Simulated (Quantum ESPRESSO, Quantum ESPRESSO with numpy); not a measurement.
**CuCl (Nantokite): deformation potentials from strained cells**

Aim: how do the band edges of CuCl (Nantokite) move and split under small strains?

Program: Quantum ESPRESSO 7.5. Level of theory: DFT PBEsol, scalar-relativistic, plane waves, PseudoDojo norm-conserving pseudopotentials. Results are calculated unless marked as measured.

This is a report of a sequence of runs, with most program output left out.

The database entry behind the starting cell differs from later determinations by our own check (0.1 to 0.3 % short, probably kX units), so it need not match the best structure at ambient conditions.

In doubt: a PseudoDojo file used here is known to give poor structures and forces, which bears on pressures, cells, forces and phonons.

### 1. The structure

It takes space group F-43m (No. 216, cubic). Conventional cell: a = 5.406 Å, b = 5.406 Å, c = 5.406 Å, α = 90.00°, β = 90.00°, γ = 90.00°. Cu has 4 Cl at 2.34 Å nearest. Cl has 4 Cu at 2.34 Å nearest. Farther neighbours and most contacts between anions are not listed.

### 2. Ground state

The self-consistent density of the unstrained cell, on which its band runs build.

The input, scf.in:

```
&control
   calculation = 'scf'
   prefix = 'x'
   outdir = './tmp'
   pseudo_dir = './pseudo'
   tprnfor = .true.
   tstress = .true.
/
&system
   ibrav = 0
   nat = 2
   ntyp = 2
   ecutwfc = 92.0
   occupations = 'fixed'
   nbnd = 15
/
&electrons
   conv_thr = 1.0d-12
   mixing_beta = 0.7
   electron_maxstep = 100
/
ATOMIC_SPECIES
 Cu     63.5460  Cu.upf
 Cl     35.4500  Cl.upf
CELL_PARAMETERS angstrom
     0.000000000    2.702850000    2.702850000
     2.702850000    0.000000000    2.702850000
     2.702850000    2.702850000    0.000000000
ATOMIC_POSITIONS crystal
 Cu     0.000000000   0.000000000   0.000000000
 Cl     0.750000000   0.750000000   0.750000000
K_POINTS automatic
 12 12 12 0 0 0
```

The run is started by

```sh
$ OMP_NUM_THREADS=1 mpirun -n 8 pw.x -nk 8 -in scf.in > scf.out
```

Run time: 15 s. Hardware: 8 MPI ranks of Arm Neoverse V1, shared host; peak memory 0.08 GiB; 2 min of CPU time.

Numbers from this step:

| Property | Result |
| --- | --- |
| free energy | -5601.1885 eV |
| energy per atom | -2800.5942 eV |
| volume per atom | 19.75 Å³ |
| gap on the ground-state mesh | 0.4194 eV |

At this level the gap is 0.42 eV on the k-mesh of the self-consistent run, which can miss the band edges.

### 3. Effective masses

Central differences along 13 directions give the curvature at each extremum. Two step lengths are used, which the caption names.

The input, bands.in:

```
&control
  verbosity = 'high'
   calculation = 'bands'
   prefix = 'x'
   outdir = './tmp'
   pseudo_dir = './pseudo'
/
&system
  nbnd = 21
   ibrav = 0
   nat = 2
   ntyp = 2
   ecutwfc = 92.0
   occupations = 'fixed'
/
&electrons
  diago_full_acc = .true.
  diago_thr_init = 1.0d-9
   conv_thr = 1.0d-12
   mixing_beta = 0.7
   electron_maxstep = 100
/
ATOMIC_SPECIES
 Cu     63.5460  Cu.upf
 Cl     35.4500  Cl.upf
CELL_PARAMETERS angstrom
     0.000000000    2.702850000    2.702850000
     2.702850000    0.000000000    2.702850000
     2.702850000    2.702850000    0.000000000
ATOMIC_POSITIONS crystal
 Cu     0.000000000   0.000000000   0.000000000
 Cl     0.750000000   0.750000000   0.750000000
K_POINTS crystal
 106
   0.000000000  0.000000000  0.000000000 1
   0.000000000  0.003441376  0.003441376 1
   0.003441376  0.000000000  0.003441376 1
   0.003441376  0.003441376  0.000000000 1
   0.002433420  0.002433420  0.004866840 1
  -0.002433420  0.002433420  0.000000000 1
   0.002433420  0.004866840  0.002433420 1
  -0.002433420  0.000000000  0.002433420 1
      [... 98 more points cut here ...]
```

The run is started by

```sh
$ OMP_NUM_THREADS=1 mpirun -n 8 pw.x -nk 8 -in bands.in > bands.out
```

Elapsed: 13 s, on 8 MPI ranks; peak memory 0.09 GiB.

Numbers from this step:

| Item | Value |
| --- | --- |
| gap | 0.4194 eV |
| least direct gap at the extrema | 0.4194 eV |

Principal masses from central differences at 0.008 and 0.03 1/Å; none where several bands meet, where no mass tensor could be fitted or where the gap at the point is too small for a parabola; 0.04 and 0.08 1/Å away from Γ, extrapolated to zero step, since the plane-wave count jumps with k. Band extrema:

| band | point | k1 | k2 | k3 | valleys in the zone | degeneracy | E - E_VBM (eV) | direct gap there (eV) | m1 (m_e) | m2 (m_e) | m3 (m_e) | DOS mass of one valley (m_e) | conductivity mass (m_e) | non-parabolicity (1/eV) |
| --- | --- | --- | --- | --- | --- | --- | --- | --- | --- | --- | --- | --- | --- | --- |
| conduction | Γ | 0 | 0 | 0 | 1 | 1 | 0.4194 | 0.4194 | 0.187 | 0.187 | 0.187 | 0.187 | 0.187 | - |
| valence | Γ | 0 | 0 | 0 | 1 | 3 | 0 | 0.4194 | - | - | - | - | - | - |

The refined gap is 0.419 eV, within a few meV of the value on the ground-state mesh. The valence top is threefold here, which spin–orbit coupling would split.

### 4. Ground state of the strained cell: uniform, +1 %

Uniform scaling of the cell gives the volume potentials and the stiffness against it.

The cell differs from the one that the last finished run ended in (a 3.822 → 3.861 Å, b 3.822 → 3.861 Å, c 3.822 → 3.861 Å).

Edit scf.in of step 2 so:

```diff
@@ -17,3 +17,3 @@
 &electrons
-   conv_thr = 1.0d-12
+   conv_thr = 1.0d-10
    mixing_beta = 0.7
@@ -25,5 +25,5 @@
 CELL_PARAMETERS angstrom
-     0.000000000    2.702850000    2.702850000
-     2.702850000    0.000000000    2.702850000
-     2.702850000    2.702850000    0.000000000
+     0.000000000    2.729878500    2.729878500
+     2.729878500    0.000000000    2.729878500
+     2.729878500    2.729878500    0.000000000
 ATOMIC_POSITIONS crystal
@@ -32,2 +32,2 @@
 K_POINTS automatic
- 12 12 12 0 0 0
+ 10 10 10 0 0 0
```

The run is started by

```sh
$ OMP_NUM_THREADS=1 mpirun -n 8 pw.x -nk 8 -in scf.in > scf.out
```

It took 9.6 s on 8 MPI ranks; peak memory 0.42 GiB.

### 5. Strained cell: uniform, +1 %

The levels at the band extrema in this cell.

The input, bands.in:

```
&control
  verbosity = 'high'
   calculation = 'bands'
   prefix = 'x'
   outdir = './tmp'
   pseudo_dir = './pseudo'
/
&system
  nbnd = 21
   ibrav = 0
   nat = 2
   ntyp = 2
   ecutwfc = 92.0
   occupations = 'fixed'
/
&electrons
  diago_full_acc = .true.
  diago_thr_init = 1.0d-9
   conv_thr = 1.0d-10
   mixing_beta = 0.7
   electron_maxstep = 100
/
ATOMIC_SPECIES
 Cu     63.5460  Cu.upf
 Cl     35.4500  Cl.upf
CELL_PARAMETERS angstrom
     0.000000000    2.729878500    2.729878500
     2.729878500    0.000000000    2.729878500
     2.729878500    2.729878500    0.000000000
ATOMIC_POSITIONS crystal
 Cu     0.000000000   0.000000000   0.000000000
 Cl     0.750000000   0.750000000   0.750000000
K_POINTS crystal
 2
   0.000000000  0.000000000  0.000000000 1
   0.000000000  0.000000000  0.000000000 1
```

The run is started by

```sh
$ OMP_NUM_THREADS=1 mpirun -n 8 pw.x -nk 8 -in bands.in > bands.out
```

Wall time 1.6 s (8 MPI ranks); peak memory 0.42 GiB.

From the highest filled level of the list; bands 1 to 13 are filled. Levels at the listed points:

| k1 | k2 | k3 | band 11 (eV) | band 12 (eV) | band 13 (eV) | band 14 (eV) | band 15 (eV) | band 16 (eV) |
| --- | --- | --- | --- | --- | --- | --- | --- | --- |
| 0 | 0 | 0 | 0 | 0 | 0 | 0.3698 | 6.583 | 6.583 |
| 0 | 0 | 0 | 0 | 0 | 0 | 0.3698 | 6.583 | 6.583 |

### 6. Ground state of the strained cell: uniform, -1 %

The same strain reversed: the difference of the two runs gives the linear term.

The cell differs from the one that the last finished run ended in (a 3.861 → 3.784 Å, b 3.861 → 3.784 Å, c 3.861 → 3.784 Å).

Edit scf.in of step 4 so:

```diff
@@ -25,5 +25,5 @@
 CELL_PARAMETERS angstrom
-     0.000000000    2.729878500    2.729878500
-     2.729878500    0.000000000    2.729878500
-     2.729878500    2.729878500    0.000000000
+     0.000000000    2.675821500    2.675821500
+     2.675821500    0.000000000    2.675821500
+     2.675821500    2.675821500    0.000000000
 ATOMIC_POSITIONS crystal
```

The run is started by

```sh
$ OMP_NUM_THREADS=1 mpirun -n 8 pw.x -nk 8 -in scf.in > scf.out
```

The job ended after 10 s (8 MPI ranks; peak memory 0.42 GiB; 80 s of CPU time).

### 7. Strained cell: uniform, -1 %

Edit bands.in of step 5 so:

```diff
@@ -26,5 +26,5 @@
 CELL_PARAMETERS angstrom
-     0.000000000    2.729878500    2.729878500
-     2.729878500    0.000000000    2.729878500
-     2.729878500    2.729878500    0.000000000
+     0.000000000    2.675821500    2.675821500
+     2.675821500    0.000000000    2.675821500
+     2.675821500    2.675821500    0.000000000
 ATOMIC_POSITIONS crystal
```

The run is started by

```sh
$ OMP_NUM_THREADS=1 mpirun -n 8 pw.x -nk 8 -in bands.in > bands.out
```

The job ended after 1.5 s (8 MPI ranks; peak memory 0.42 GiB).

From the highest filled level of the list; bands 1 to 13 are filled. Levels at the listed points:

| k1 | k2 | k3 | band 11 (eV) | band 12 (eV) | band 13 (eV) | band 14 (eV) | band 15 (eV) | band 16 (eV) |
| --- | --- | --- | --- | --- | --- | --- | --- | --- |
| 0 | 0 | 0 | 0 | 0 | 0 | 0.4737 | 6.563 | 6.563 |
| 0 | 0 | 0 | 0 | 0 | 0 | 0.4737 | 6.563 | 6.563 |

### 8. Ground state of the strained cell: along z, +1 %

A stretch along z lowers the symmetry: it can split degenerate edges and shift valleys on the z axis against those on x and y.

The cell differs from the one that the last finished run ended in (a 3.784 → 3.842 Å, b 3.784 → 3.842 Å, c 3.784 → 3.822 Å, γ 60.0 → 59.7°).

Edit scf.in of step 6 so:

```diff
@@ -25,5 +25,5 @@
 CELL_PARAMETERS angstrom
-     0.000000000    2.675821500    2.675821500
-     2.675821500    0.000000000    2.675821500
-     2.675821500    2.675821500    0.000000000
+     0.000000000    2.702850000    2.729878500
+     2.702850000    0.000000000    2.729878500
+     2.702850000    2.702850000    0.000000000
 ATOMIC_POSITIONS crystal
```

The run is started by

```sh
$ OMP_NUM_THREADS=1 mpirun -n 8 pw.x -nk 8 -in scf.in > scf.out
```

Elapsed: 20 s, on 8 MPI ranks; peak memory 0.42 GiB; 2.6 min of CPU time.

### 9. Strained cell: along z, +1 %

Edit bands.in of step 7 so:

```diff
@@ -26,5 +26,5 @@
 CELL_PARAMETERS angstrom
-     0.000000000    2.675821500    2.675821500
-     2.675821500    0.000000000    2.675821500
-     2.675821500    2.675821500    0.000000000
+     0.000000000    2.702850000    2.729878500
+     2.702850000    0.000000000    2.729878500
+     2.702850000    2.702850000    0.000000000
 ATOMIC_POSITIONS crystal
```

The run is started by

```sh
$ OMP_NUM_THREADS=1 mpirun -n 8 pw.x -nk 8 -in bands.in > bands.out
```

The job ended after 1.6 s (8 MPI ranks; peak memory 0.42 GiB; 13 s of CPU time).

From the highest filled level of the list; bands 1 to 13 are filled. Levels at the listed points:

| k1 | k2 | k3 | band 11 (eV) | band 12 (eV) | band 13 (eV) | band 14 (eV) | band 15 (eV) | band 16 (eV) |
| --- | --- | --- | --- | --- | --- | --- | --- | --- |
| 0 | 0 | 0 | -0.0124 | 0 | 0 | 0.3984 | 6.562 | 6.58 |
| 0 | 0 | 0 | -0.0124 | 0 | 0 | 0.3984 | 6.562 | 6.58 |

### 10. Ground state of the strained cell: along z, -1 %

The opposite sign, so that central differences cancel the even orders.

The cell differs from the one that the last finished run ended in (a 3.842 → 3.803 Å, b 3.842 → 3.803 Å, α 60.2 → 59.8°, β 60.2 → 59.8°, γ 59.7 → 60.3°).

Edit scf.in of step 8 so:

```diff
@@ -25,4 +25,4 @@
 CELL_PARAMETERS angstrom
-     0.000000000    2.702850000    2.729878500
-     2.702850000    0.000000000    2.729878500
+     0.000000000    2.702850000    2.675821500
+     2.702850000    0.000000000    2.675821500
      2.702850000    2.702850000    0.000000000
```

The run is started by

```sh
$ OMP_NUM_THREADS=1 mpirun -n 8 pw.x -nk 8 -in scf.in > scf.out
```

The job ended after 20 s (8 MPI ranks; peak memory 0.42 GiB; 2.6 min of CPU time).

### 11. Strained cell: along z, -1 %

Edit bands.in of step 9 so:

```diff
@@ -26,4 +26,4 @@
 CELL_PARAMETERS angstrom
-     0.000000000    2.702850000    2.729878500
-     2.702850000    0.000000000    2.729878500
+     0.000000000    2.702850000    2.675821500
+     2.702850000    0.000000000    2.675821500
      2.702850000    2.702850000    0.000000000
```

The run is started by

```sh
$ OMP_NUM_THREADS=1 mpirun -n 8 pw.x -nk 8 -in bands.in > bands.out
```

Elapsed: 1.6 s, on 8 MPI ranks; peak memory 0.42 GiB.

From the highest filled level of the list; bands 1 to 13 are filled. Levels at the listed points:

| k1 | k2 | k3 | band 11 (eV) | band 12 (eV) | band 13 (eV) | band 14 (eV) | band 15 (eV) | band 16 (eV) |
| --- | --- | --- | --- | --- | --- | --- | --- | --- |
| 0 | 0 | 0 | -0.0125 | -0.0125 | 0 | 0.4289 | 6.557 | 6.557 |
| 0 | 0 | 0 | -0.0125 | -0.0125 | 0 | 0.4289 | 6.557 | 6.557 |

### 12. Ground state of the strained cell: shear along [111], +1 %

A shear along [111] gives the trigonal potential and C44. The ions follow it, since the sublattices can shift against each other.

The cell differs from the one that the last finished run ended in (a 3.803 → 3.861 Å, b 3.803 → 3.861 Å, c 3.822 → 3.861 Å, α 59.8 → 58.7°, β 59.8 → 58.7°, γ 60.3 → 58.7°).

The input, relax.in:

```
&control
   calculation = 'relax'
   prefix = 'x'
   outdir = './tmp'
   pseudo_dir = './pseudo'
   tprnfor = .true.
   tstress = .true.
   forc_conv_thr = 1.5d-04
   etot_conv_thr = 1.0d-06
   nstep = 40
/
&system
   ibrav = 0
   nat = 2
   ntyp = 2
   ecutwfc = 92.0
   occupations = 'fixed'
   nbnd = 15
/
&electrons
   conv_thr = 1.0d-10
   mixing_beta = 0.7
   electron_maxstep = 100
/
&ions
/
ATOMIC_SPECIES
 Cu     63.5460  Cu.upf
 Cl     35.4500  Cl.upf
CELL_PARAMETERS angstrom
     0.054057000    2.729878500    2.729878500
     2.729878500    0.054057000    2.729878500
     2.729878500    2.729878500    0.054057000
ATOMIC_POSITIONS crystal
 Cu     0.000000000   0.000000000   0.000000000
 Cl     0.750000000   0.750000000   0.750000000
K_POINTS automatic
 10 10 10 0 0 0
```

The run is started by

```sh
$ OMP_NUM_THREADS=1 mpirun -n 8 pw.x -nk 8 -in relax.in > relax.out
```

Run time: 2.2 min. Hardware: 8 MPI ranks; peak memory 0.42 GiB.

The relaxation ends 1.0 meV an atom lower, with a largest force of 4.5e-4 eV/Å.

### 13. Strained cell: shear along [111], +1 %

Edit bands.in of step 11 so:

```diff
@@ -26,8 +26,8 @@
 CELL_PARAMETERS angstrom
-     0.000000000    2.702850000    2.675821500
-     2.702850000    0.000000000    2.675821500
-     2.702850000    2.702850000    0.000000000
+     0.054057000    2.729878500    2.729878500
+     2.729878500    0.054057000    2.729878500
+     2.729878500    2.729878500    0.054057000
 ATOMIC_POSITIONS crystal
- Cu     0.000000000   0.000000000   0.000000000
- Cl     0.750000000   0.750000000   0.750000000
+ Cu    -0.003046444  -0.003046444  -0.003046444
+ Cl     0.753046444   0.753046444   0.753046444
 K_POINTS crystal
```

The run is started by

```sh
$ OMP_NUM_THREADS=1 mpirun -n 8 pw.x -nk 8 -in bands.in > bands.out
```

It took 1.7 s on 8 MPI ranks; peak memory 0.42 GiB; 13 s of CPU time.

From the highest filled level of the list; bands 1 to 13 are filled. Levels at the listed points:

| k1 | k2 | k3 | band 11 (eV) | band 12 (eV) | band 13 (eV) | band 14 (eV) | band 15 (eV) | band 16 (eV) |
| --- | --- | --- | --- | --- | --- | --- | --- | --- |
| 0 | 0 | 0 | -0.0279 | -0.0279 | 0 | 0.4078 | 6.31 | 6.718 |
| 0 | 0 | 0 | -0.0279 | -0.0279 | 0 | 0.4078 | 6.31 | 6.718 |

### 14. Ground state of the strained cell: shear along [111], -1 %

The cell differs from the one that the last finished run ended in (a 3.861 → 3.785 Å, b 3.861 → 3.785 Å, c 3.861 → 3.785 Å, α 58.7 → 61.3°, β 58.7 → 61.3°, γ 58.7 → 61.3°).

Edit relax.in of step 12 so:

```diff
@@ -30,5 +30,5 @@
 CELL_PARAMETERS angstrom
-     0.054057000    2.729878500    2.729878500
-     2.729878500    0.054057000    2.729878500
-     2.729878500    2.729878500    0.054057000
+    -0.054057000    2.675821500    2.675821500
+     2.675821500   -0.054057000    2.675821500
+     2.675821500    2.675821500   -0.054057000
 ATOMIC_POSITIONS crystal
```

The run is started by

```sh
$ OMP_NUM_THREADS=1 mpirun -n 8 pw.x -nk 8 -in relax.in > relax.out
```

Elapsed: 2 min, on 8 MPI ranks; peak memory 0.42 GiB.

The relaxation ends 1.1 meV an atom lower, with a largest force of 2.0e-4 eV/Å.

### 15. Strained cell: shear along [111], -1 %

Edit bands.in of step 13 so:

```diff
@@ -26,8 +26,8 @@
 CELL_PARAMETERS angstrom
-     0.054057000    2.729878500    2.729878500
-     2.729878500    0.054057000    2.729878500
-     2.729878500    2.729878500    0.054057000
+    -0.054057000    2.675821500    2.675821500
+     2.675821500   -0.054057000    2.675821500
+     2.675821500    2.675821500   -0.054057000
 ATOMIC_POSITIONS crystal
- Cu    -0.003046444  -0.003046444  -0.003046444
- Cl     0.753046444   0.753046444   0.753046444
+ Cu     0.002933430   0.002933430   0.002933430
+ Cl     0.747066570   0.747066570   0.747066570
 K_POINTS crystal
```

The run is started by

```sh
$ OMP_NUM_THREADS=1 mpirun -n 8 pw.x -nk 8 -in bands.in > bands.out
```

Elapsed: 1.7 s, on 8 MPI ranks; peak memory 0.42 GiB; 13 s of CPU time.

From the highest filled level of the list; bands 1 to 13 are filled. Levels at the listed points:

| k1 | k2 | k3 | band 11 (eV) | band 12 (eV) | band 13 (eV) | band 14 (eV) | band 15 (eV) | band 16 (eV) |
| --- | --- | --- | --- | --- | --- | --- | --- | --- |
| 0 | 0 | 0 | -0.0458 | 0 | 0 | 0.4058 | 6.432 | 6.432 |
| 0 | 0 | 0 | -0.0458 | 0 | 0 | 0.4058 | 6.432 | 6.432 |

### 16. Deformation potentials

Levels of different cells share no zero. Differences between bands need none; single edges are taken against the potential at the nuclei and a deep semicore band.

This step: DFT PBEsol, scalar-relativistic, plane waves, PseudoDojo norm-conserving pseudopotentials (Quantum ESPRESSO with numpy post-processing).

Numbers from this step:

```
conduction volume potential             : -4.754 eV, from the deepest semicore band
valence volume potential                : -3.022 eV, from the deepest semicore band
shear deformation potential b           : -0.416 eV (Bir-Pikus, valence band at Γ)
shear deformation potential d           : 0.709 eV (Bir-Pikus, valence band at Γ)
volume deformation potential of the gap : -1.732 eV, dE_gap/dlnV
```

Central differences at +-0.01; hydro per unit volume strain; trig: xy = yz = xz; mean over a degenerate set; potential at the nuclei: smooth potential under a Gaussian of 0.2 Å, mean over atoms; neither reference gives absolute potentials. Deformation, by row:

| strain | band | point | kx (Å⁻¹) | ky (Å⁻¹) | kz (Å⁻¹) | dE/d(strain), from the electrostatic potential at the nuclei (eV) | the same from the deepest semicore band (eV) | lowest branch less the mean (eV) | highest branch less the mean (eV) |
| --- | --- | --- | --- | --- | --- | --- | --- | --- | --- |
| hydro | conduction | Γ | 0 | 0 | 0 | -4.502 | -4.754 | - | - |
| hydro | valence | Γ | 0 | 0 | 0 | -2.77 | -3.022 | 0 | 0 |
| zz | conduction | Γ | 0 | 0 | 0 | -4.502 | -4.75 | - | - |
| zz | valence | Γ | 0 | 0 | 0 | -2.768 | -3.016 | -0.831 | 0.416 |
| trig | conduction | Γ | 0 | 0 | 0 | 0.153 | 0.186 | - | - |
| trig | valence | Γ | 0 | 0 | 0 | -0.117 | -0.083 | -1.228 | 2.455 |

One per cent more volume, by uniform scaling, moves the gap of 0.42 eV by -17 meV.

### 17. What came out

| Quantity | Value |
| --- | --- |
| conduction volume potential | -4.754 eV, from the deepest semicore band |
| valence volume potential | -3.022 eV, from the deepest semicore band |
| shear deformation potential b | -0.416 eV (Bir-Pikus, valence band at Γ) |
| shear deformation potential d | 0.709 eV (Bir-Pikus, valence band at Γ) |
| volume deformation potential of the gap | -1.732 eV, dE_gap/dlnV |

What this shows: The gap changes by -1.73 eV per unit of uniform volume strain; no pressure coefficient is given, since the simple scheme used here fails for monoclinic and triclinic cells, for very soft cells and where levels near the edge can cross. Uniform shrinking of the cell opens the gap. Differences between bands need no reference. Shifts of a single edge depend on the reference, and neither one used here is absolute. Without spin–orbit coupling the valence top is threefold; the coupling would split off one band and change the heavy-hole masses.

[Launcher and loader lines and one remark on files are left out of these logs.]

[Logs are printed without paths, hosts, clocks, repeated set-up lines and the standing remarks that a program may print on its own settings, such as how far it seeks lower states.]

[Hosts, paths, dates, database ids (printed as entryN), source tags and the programs' standing remarks are cut or masked in the printed files.]
